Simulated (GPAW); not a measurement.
Computed results, one entry a study.

## Bands by layer and vacuum level of monolayer T-CdI2

The cell holds 3 atoms: 2 I and 1 Cd. Its edges and angles: a = 4.244 Å, b = 4.244 Å, c = 18.419 Å, α = 90.0°, β = 90.0°, γ = 120.0°. It derives from CdI2. How the cell was made: sheets cut from a layered crystal; 1 sheet.; then relaxed. Regions: L1, 1 atom (1 I); L2, 1 atom (1 Cd); L3, 1 atom (1 I). Vacuum lies along c.

```yaml
method: DFT, PBEsol, PAW datasets of GPAW, plane waves, scalar-relativistic
program: GPAW 26.7.0
settings_of_one_run: cutoff 420 eV, 6×6×1 k-mesh, Fermi-Dirac occupations, smearing width 0.02 eV, gpaw pw, DOS method Gaussian, spectral half width 0.15 eV, supercell matrix ([1, 0, 0], [0, 1, 0], [0, 0, 1]), primitive lattice ([4.244, 0.0, 0.0], [-2.122, 3.675412, 0.0], [0.0, 0.0, 18.418526]) Å, weights of the smooth orbitals' Fourier coefficients, renormalised
cost: 4 runs, 62 s in all on 4 MPI ranks of Intel Xeon Platinum 8488C (Sapphire Rapids), shared host (the runs of this entry)
notes: Spin–orbit coupling is left out, which matters for the heavy atoms here. The affinity uses the Kohn–Sham gap, which is too small, so the true affinity is lower and the true ionisation potential usually higher.
ionisation_potential: 6.34 eV
electron_affinity_kohn_sham: 3.85 eV
```

The valence top of monolayer T-CdI2 lies 6.34 eV below the vacuum and the lowest empty level 3.85 eV. The gap on the path is indirect, from a point between Γ and M to M.

[Logs are printed without paths, hosts, clocks, repeated set-up lines and the standing remarks that a program may print on its own settings, such as how far it seeks lower states.]

[Hosts, paths, dates, database ids (printed as entryN), source tags and the programs' standing remarks are cut or masked in the printed files.]

[Maps of the electrostatic potential energy from the unnamed code leave out the sawtooth potential of an applied field or a dipole correction, so their vacuum need not be flat; work functions include it.]
